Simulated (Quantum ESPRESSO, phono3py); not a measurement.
# Phonon transport in KI (Fm-3m) with pw.x and phono3py, part 9 of 11

Wanted: κ(T) of KI with its sensitivity to mesh, solver and scattering.

Measurements to reproduce:
- thermal conductivity 2.6 W/m/K near room temperature (given in “Combining the AFLOW GIBBS and Elastic Libraries to efficiently and robustly screen thermo-mechanical properties of solids”, 2017, arXiv:1611.05714)
- thermal conductivity 2.6 W/m/K near room temperature (given in “Predicting the lattice thermal conductivity of solids by solving the Boltzmann transport equation: AFLOW - AAPL an automated, accurate and efficient framework”, 2017, arXiv:1611.05481)

Quantum ESPRESSO 7.5 and phono3py 4.10.0; DFT PBE, scalar-relativistic, plane waves, GBRV ultrasoft pseudopotentials.

So far. Step 7 (Harmonic phonons by phonopy): No mode is imaginary beyond numerical noise along the path. Step 7 (Harmonic phonons by phonopy): The time given is that of the 2 pw.x runs on displaced cells behind this step.

## (22) Boundary scattering, third order supercell 2×2×2, pair cutoff 3.692 Å

A boundary term v/L is added to each rate, a simple model of grains or a thin sample.

This step: DFT PBE, scalar-relativistic, plane waves, GBRV ultrasoft pseudopotentials; phono3py on Quantum ESPRESSO's forces (phono3py 4.10.0).

phono3py.yaml reads:

```yaml
phono3py:
  version: "4.10.0"
  frequency_unit_conversion_factor: 15.633302
  symmetry_tolerance: 1.00000e-05

physical_unit:
  atomic_mass: "AMU"
  length: "angstrom"
  force: "eV/angstrom"

space_group:
  type: "Fm-3m"
  number: 225
  Hall_symbol: "-F 4 2 3"

primitive_matrix:
- [  1.000000000000000,  0.000000000000000,  0.000000000000000 ]
- [  0.000000000000000,  1.000000000000000,  0.000000000000000 ]
- [  0.000000000000000,  0.000000000000000,  1.000000000000000 ]

supercell_matrix:
- [   2,   0,   0 ]
- [   0,   2,   0 ]
- [   0,   0,   2 ]

# [primitive_cell block left out]
unit_cell:
  lattice:
  - [     0.000000000000000,     3.542440749000003,     3.542440749000002 ] # a
  - [     3.542440749000002,     0.000000000000000,     3.542440749000003 ] # b
  - [     3.542440749000002,     3.542440749000003,     0.000000000000000 ] # c
  points:
  - symbol: K # 1
    coordinates: [  0.000000000000000,  0.000000000000000,  0.000000000000000 ]
    mass: 39.098300
    reduced_to: 1
  - symbol: I # 2
    coordinates: [  0.500000000000000,  0.500000000000000,  0.500000000000000 ]
    mass: 126.904470
    reduced_to: 2

# [supercell block left out]
phonon_supercell_matrix:
- [   2,   0,   0 ]
- [   0,   2,   0 ]
- [   0,   0,   2 ]

# [phonon_primitive_cell block left out]
# [phonon_supercell block left out]
nac:
  born_effective_charge:
  - # 1 (K)
    - [  1.137250000000000,  0.000000000000000,  0.000000000000000 ]
    - [  0.000000000000000,  1.137250000000000,  0.000000000000000 ]
    - [  0.000000000000000,  0.000000000000000,  1.137250000000000 ]
  - # 2 (I)
    - [ -1.137250000000000,  0.000000000000000,  0.000000000000000 ]
    - [  0.000000000000000, -1.137250000000000,  0.000000000000000 ]
    - [  0.000000000000000,  0.000000000000000, -1.137250000000000 ]
  dielectric_constant:
    - [  2.863500000000000,  0.000000000000000,  0.000000000000000 ]
    - [  0.000000000000000,  2.863500000000000,  0.000000000000000 ]
    - [  0.000000000000000,  0.000000000000000,  2.863500000000000 ]
  unit_conversion_factor: 14.399652
```

Command:

```bash
$ phono3py phono3py.yaml --mesh 15 15 15 --br --isotope --boundary-mfp 0.03 --ts 50 100 150 200 300 400 500
```

What it wrote:

```text
[banner, memory and clock lines left out]
Rust backend (phonors) using rayon (8 threads).
Running in phono3py.load mode.
Spglib version 2.8.0
----------------------------- General settings -----------------------------
Run mode: conductivity-RTA
HDF5 data compression filter: gzip
Crystal structure was read from "phono3py.yaml".
Supercell (dim): [2 2 2]
Phonon supercell (dim-fc2): [2 2 2]
Primitive matrix:
  [1. 0. 0.]
  [0. 1. 0.]
  [0. 0. 1.]
Spacegroup: Fm-3m (225)
Use -v option to watch primitive cell, unit cell, and supercell structures.
NAC parameters were read from "phono3py.yaml".
fc3 was read from "fc3.hdf5".
fc2 was read from "fc2.hdf5".
----------------------------- Force constants ------------------------------
Max drift of fc3: 0.00003540 (xxy) 0.00003540 (xxy) 0.00003540 (xyx)
Max drift of fc2: -0.00000000 (zz) -0.00000000 (zz)
--------------------------- Calculation settings ---------------------------
Non-analytical term correction (NAC): True
NAC unit conversion factor:  14.39965
BZ integration: Tetrahedron-method
Temperature:  50.0  100.0  150.0  200.0  300.0 ... 500.0
Cutoff frequency: 0.01
Mesh sampling: [ 15 15 15 ]
Generating grid system ... [ 15 15 15 ]
fc3-r2q-transformation over three atoms: True
--------------------------- Phonon calculations ----------------------------
  PRB 50, 13035(R) (1994), PRB 55, 10355 (1997)
  G-cutoff distance: 0.93, Number of G-points: 307, Lambda: 0.16
Running harmonic phonon calculations...
-------------------- Lattice thermal conductivity (RTA) --------------------
Running heat capacity calculations...
Running velocity calculations...
Running isotope scattering calculations with tetrahedron method...
======================= Grid point 0 (1/120) =======================
q-point: ( 0.00  0.00  0.00)
Boundary mean free path (micrometer): 0.03000
Mass variance parameters: 1.64e-04 0.00e+00
Number of triplets: 120
Frequency     group velocity (x, y, z)     |gv|
  -0.000   (   0.000    0.000    0.000)    0.000
  -0.000   (   0.000    0.000    0.000)    0.000
   0.000   (   0.000    0.000    0.000)    0.000
   2.919   (   0.000    0.000    0.000)    0.000
   2.919   (   0.000    0.000    0.000)    0.000
   2.919   (   0.000    0.000    0.000)    0.000
======================= Grid point 1 (2/120) =======================
q-point: ( 0.07  0.00  0.00)
Boundary mean free path (micrometer): 0.03000
Mass variance parameters: 1.64e-04 0.00e+00
Number of triplets: 344
Frequency     group velocity (x, y, z)     |gv|
   0.296   ( -10.364   10.364   10.364)   17.951
   0.296   ( -10.364   10.364   10.364)   17.951
   0.397   ( -13.885   13.885   13.885)   24.049
   2.909   (   0.687   -0.687   -0.687)    1.190
   2.909   (   0.687   -0.687   -0.687)    1.190
   3.997   (   0.491   -0.491   -0.491)    0.850
[117 grid points left out]
======================= Grid point 802 (120/120) =======================
q-point: (-0.27  0.47  0.20)
Boundary mean free path (micrometer): 0.03000
Mass variance parameters: 1.64e-04 0.00e+00
Number of triplets: 904
Frequency     group velocity (x, y, z)     |gv|
   1.201   (  -3.841    6.723   -0.000)    7.743
   1.240   (   0.778   -6.282    0.000)    6.330
   1.618   (  -1.544    2.933   -0.000)    3.315
   2.841   (   1.897   -1.082    0.000)    2.184
   3.157   (  -1.842    2.069   -0.000)    2.770
   3.166   (  -0.224   -1.568    0.000)    1.584
=================== End of collection of collisions ===================
----------- Thermal conductivity (W/m-k) with tetrahedron method -----------
#  T(K)        xx         yy         zz         yz         xz         xy
   50.0       3.028      3.028      3.028      0.000      0.000      0.000
  100.0       2.385      2.385      2.385      0.000      0.000      0.000
  150.0       1.919      1.919      1.919      0.000      0.000      0.000
  200.0       1.610      1.610      1.610      0.000      0.000      0.000
  300.0       1.227      1.227      1.227      0.000      0.000      0.000
  400.0       0.998      0.998      0.998      0.000      0.000      0.000
  500.0       0.844      0.844      0.844      0.000      0.000      0.000

Thermal conductivity related properties were written into
"kappa-m151515.hdf5".
Summary of calculation was written in "phono3py.yaml".
```

Run time: 3.1 s. Hardware: 8 threads of Arm Neoverse V1, shared host; 16 s of CPU time.

The run finished; it serves as a test, and its numbers are not taken as the result.

## (23) Boundary scattering, third order supercell 2×2×2, pair cutoff 3.692 Å (run 2)

A boundary term v/L is added to each rate, a simple model of grains or a thin sample.

phono3py.yaml is that of step 22.

Command:

```bash
$ phono3py phono3py.yaml --mesh 15 15 15 --br --isotope --boundary-mfp 10 --ts 50 100 150 200 300 400 500
```

What it wrote:

```text
[banner, memory and clock lines left out]
Rust backend (phonors) using rayon (8 threads).
Running in phono3py.load mode.
Spglib version 2.8.0
----------------------------- General settings -----------------------------
Run mode: conductivity-RTA
HDF5 data compression filter: gzip
Crystal structure was read from "phono3py.yaml".
Supercell (dim): [2 2 2]
Phonon supercell (dim-fc2): [2 2 2]
Primitive matrix:
  [1. 0. 0.]
  [0. 1. 0.]
  [0. 0. 1.]
Spacegroup: Fm-3m (225)
Use -v option to watch primitive cell, unit cell, and supercell structures.
NAC parameters were read from "phono3py.yaml".
fc3 was read from "fc3.hdf5".
fc2 was read from "fc2.hdf5".
----------------------------- Force constants ------------------------------
Max drift of fc3: 0.00003540 (xxy) 0.00003540 (xxy) 0.00003540 (xyx)
Max drift of fc2: -0.00000000 (zz) -0.00000000 (zz)
--------------------------- Calculation settings ---------------------------
Non-analytical term correction (NAC): True
NAC unit conversion factor:  14.39965
BZ integration: Tetrahedron-method
Temperature:  50.0  100.0  150.0  200.0  300.0 ... 500.0
Cutoff frequency: 0.01
Mesh sampling: [ 15 15 15 ]
Generating grid system ... [ 15 15 15 ]
fc3-r2q-transformation over three atoms: True
--------------------------- Phonon calculations ----------------------------
  PRB 50, 13035(R) (1994), PRB 55, 10355 (1997)
  G-cutoff distance: 0.93, Number of G-points: 307, Lambda: 0.16
Running harmonic phonon calculations...
-------------------- Lattice thermal conductivity (RTA) --------------------
Running heat capacity calculations...
Running velocity calculations...
Running isotope scattering calculations with tetrahedron method...
======================= Grid point 0 (1/120) =======================
q-point: ( 0.00  0.00  0.00)
Boundary mean free path (micrometer): 10.00000
Mass variance parameters: 1.64e-04 0.00e+00
Number of triplets: 120
Frequency     group velocity (x, y, z)     |gv|
  -0.000   (   0.000    0.000    0.000)    0.000
  -0.000   (   0.000    0.000    0.000)    0.000
   0.000   (   0.000    0.000    0.000)    0.000
   2.919   (   0.000    0.000    0.000)    0.000
   2.919   (   0.000    0.000    0.000)    0.000
   2.919   (   0.000    0.000    0.000)    0.000
======================= Grid point 1 (2/120) =======================
q-point: ( 0.07  0.00  0.00)
Boundary mean free path (micrometer): 10.00000
Mass variance parameters: 1.64e-04 0.00e+00
Number of triplets: 344
Frequency     group velocity (x, y, z)     |gv|
   0.296   ( -10.364   10.364   10.364)   17.951
   0.296   ( -10.364   10.364   10.364)   17.951
   0.397   ( -13.885   13.885   13.885)   24.049
   2.909   (   0.687   -0.687   -0.687)    1.190
   2.909   (   0.687   -0.687   -0.687)    1.190
   3.997   (   0.491   -0.491   -0.491)    0.850
[117 grid points left out]
======================= Grid point 802 (120/120) =======================
q-point: (-0.27  0.47  0.20)
Boundary mean free path (micrometer): 10.00000
Mass variance parameters: 1.64e-04 0.00e+00
Number of triplets: 904
Frequency     group velocity (x, y, z)     |gv|
   1.201   (  -3.841    6.723   -0.000)    7.743
   1.240   (   0.778   -6.282    0.000)    6.330
   1.618   (  -1.544    2.933   -0.000)    3.315
   2.841   (   1.897   -1.082    0.000)    2.184
   3.157   (  -1.842    2.069   -0.000)    2.770
   3.166   (  -0.224   -1.568    0.000)    1.584
=================== End of collection of collisions ===================
----------- Thermal conductivity (W/m-k) with tetrahedron method -----------
#  T(K)        xx         yy         zz         yz         xz         xy
   50.0      16.272     16.272     16.272      0.000      0.000      0.000
  100.0       6.873      6.873      6.873      0.000      0.000      0.000
  150.0       4.446      4.446      4.446      0.000      0.000      0.000
  200.0       3.304      3.304      3.304      0.000      0.000      0.000
  300.0       2.191      2.191      2.191      0.000      0.000      0.000
  400.0       1.641      1.641      1.641      0.000      0.000      0.000
  500.0       1.313      1.313      1.313      0.000      0.000      0.000

Thermal conductivity related properties were written into
"kappa-m151515.hdf5".
Summary of calculation was written in "phono3py.yaml".
```

Wall time 3.1 s (8 threads); 16 s of CPU time.

The run finished; it serves as a test, and its numbers are not taken as the result.

## (24) Direct solution of the linearised equation, third order supercell 2×2×2, pair cutoff 3.692 Å

Solving the linearised equation directly keeps the heat that normal processes pass on between modes; it is dearer, so the mesh may be smaller.

phono3py.yaml is that of step 23.

Command:

```bash
$ phono3py phono3py.yaml --mesh 15 15 15 --lbte --isotope --ts 100 300
```

What it wrote:

```text
[banner, memory and clock lines left out]
Rust backend (phonors) using rayon (8 threads).
Running in phono3py.load mode.
Spglib version 2.8.0
----------------------------- General settings -----------------------------
Run mode: conductivity-LBTE
HDF5 data compression filter: gzip
Crystal structure was read from "phono3py.yaml".
Supercell (dim): [2 2 2]
Phonon supercell (dim-fc2): [2 2 2]
Primitive matrix:
  [1. 0. 0.]
  [0. 1. 0.]
  [0. 0. 1.]
Spacegroup: Fm-3m (225)
Use -v option to watch primitive cell, unit cell, and supercell structures.
NAC parameters were read from "phono3py.yaml".
fc3 was read from "fc3.hdf5".
fc2 was read from "fc2.hdf5".
----------------------------- Force constants ------------------------------
Max drift of fc3: 0.00003540 (xxy) 0.00003540 (xxy) 0.00003540 (xyx)
Max drift of fc2: -0.00000000 (zz) -0.00000000 (zz)
--------------------------- Calculation settings ---------------------------
Non-analytical term correction (NAC): True
NAC unit conversion factor:  14.39965
BZ integration: Tetrahedron-method
Temperatures: 100.0  300.0
Cutoff frequency: 0.01
Mesh sampling: [ 15 15 15 ]
Generating grid system ... [ 15 15 15 ]
fc3-r2q-transformation over three atoms: True
--------------------------- Phonon calculations ----------------------------
  PRB 50, 13035(R) (1994), PRB 55, 10355 (1997)
  G-cutoff distance: 0.93, Number of G-points: 307, Lambda: 0.16
Running harmonic phonon calculations...
------------------- Lattice thermal conductivity (LBTE) -------------------
Running heat capacity calculations...
Running velocity calculations...
Running isotope scattering calculations with tetrahedron method...
======================= Grid point 0 (1/120) =======================
q-point: ( 0.00  0.00  0.00)
Boundary mean free path (millimeter): 1000.000
Mass variance parameters: 1.64e-04 0.00e+00
Number of triplets: 120
Frequency     group velocity (x, y, z)     |gv|
  -0.000   (   0.000    0.000    0.000)    0.000
  -0.000   (   0.000    0.000    0.000)    0.000
   0.000   (   0.000    0.000    0.000)    0.000
   2.919   (   0.000    0.000    0.000)    0.000
   2.919   (   0.000    0.000    0.000)    0.000
   2.919   (   0.000    0.000    0.000)    0.000
======================= Grid point 1 (2/120) =======================
q-point: ( 0.07  0.00  0.00)
Boundary mean free path (millimeter): 1000.000
Mass variance parameters: 1.64e-04 0.00e+00
Number of triplets: 344
Frequency     group velocity (x, y, z)     |gv|
   0.296   ( -10.364   10.364   10.364)   17.951
   0.296   ( -10.364   10.364   10.364)   17.951
   0.397   ( -13.885   13.885   13.885)   24.049
   2.909   (   0.687   -0.687   -0.687)    1.190
   2.909   (   0.687   -0.687   -0.687)    1.190
   3.997   (   0.491   -0.491   -0.491)    0.850
[117 grid points left out]
======================= Grid point 802 (120/120) =======================
q-point: (-0.27  0.47  0.20)
Boundary mean free path (millimeter): 1000.000
Mass variance parameters: 1.64e-04 0.00e+00
Number of triplets: 904
Frequency     group velocity (x, y, z)     |gv|
   1.201   (  -3.841    6.723   -0.000)    7.743
   1.240   (   0.778   -6.282    0.000)    6.330
   1.618   (  -1.544    2.933   -0.000)    3.315
   2.841   (   1.897   -1.082    0.000)    2.184
   3.157   (  -1.842    2.069   -0.000)    2.770
   3.166   (  -0.224   -1.568    0.000)    1.584
=================== End of collection of collisions ===================
- Collision matrix shape (1, 2, 120, 6, 3, 120, 6, 3)
- Averaging collision matrix elements by phonon degeneracy [0.022s]
- Making collision matrix symmetric (Rust) [0.002s]
Diagonalize by scipy.linalg.lapack.dsyev sum=2.1e+01 d=0.0e+00 [10.476s]
Pinv by ignoring 676/2160 dims under abs(eig)<1.0e-08 (np.dot) [0.004s]
----------- Thermal conductivity (W/m-k) with tetrahedron method -----------
#  T(K)        xx         yy         zz         yz         xz         xy
  100.0       7.249      7.249      7.249      0.000      0.000      0.000
  (RTA)       7.048      7.048      7.048      0.000      0.000      0.000
Diagonalize by scipy.linalg.lapack.dsyev sum=6.1e+01 d=-7.1e-15 [10.252s]
Pinv by ignoring 676/2160 dims under abs(eig)<1.0e-08 (np.dot) [0.004s]
#  T(K)        xx         yy         zz         yz         xz         xy
  300.0       2.276      2.276      2.276      0.000      0.000      0.000
  (RTA)       2.209      2.209      2.209      0.000      0.000      0.000
Thermal conductivity related properties were written into
"kappa-m151515.hdf5".
Eigenvalues of collision matrix were written into "coleigs-m151515.hdf5"
Summary of calculation was written in "phono3py.yaml".
```

Elapsed: 26 s, on 8 threads.

The run finished; it serves as a test, and its numbers are not taken as the result.

(Continued in part 10 of 11.)

[Logs are printed without paths, hosts, clocks, repeated set-up lines and the standing remarks that a program may print on its own settings, such as how far it seeks lower states.]

[Hosts, paths, dates, database ids (printed as entryN), source tags and the programs' standing remarks are cut or masked in the printed files.]

[A step with changed settings may run another functional than the one named; its input shows which.]

[Of the runs on displaced cells, only some may be shown.]
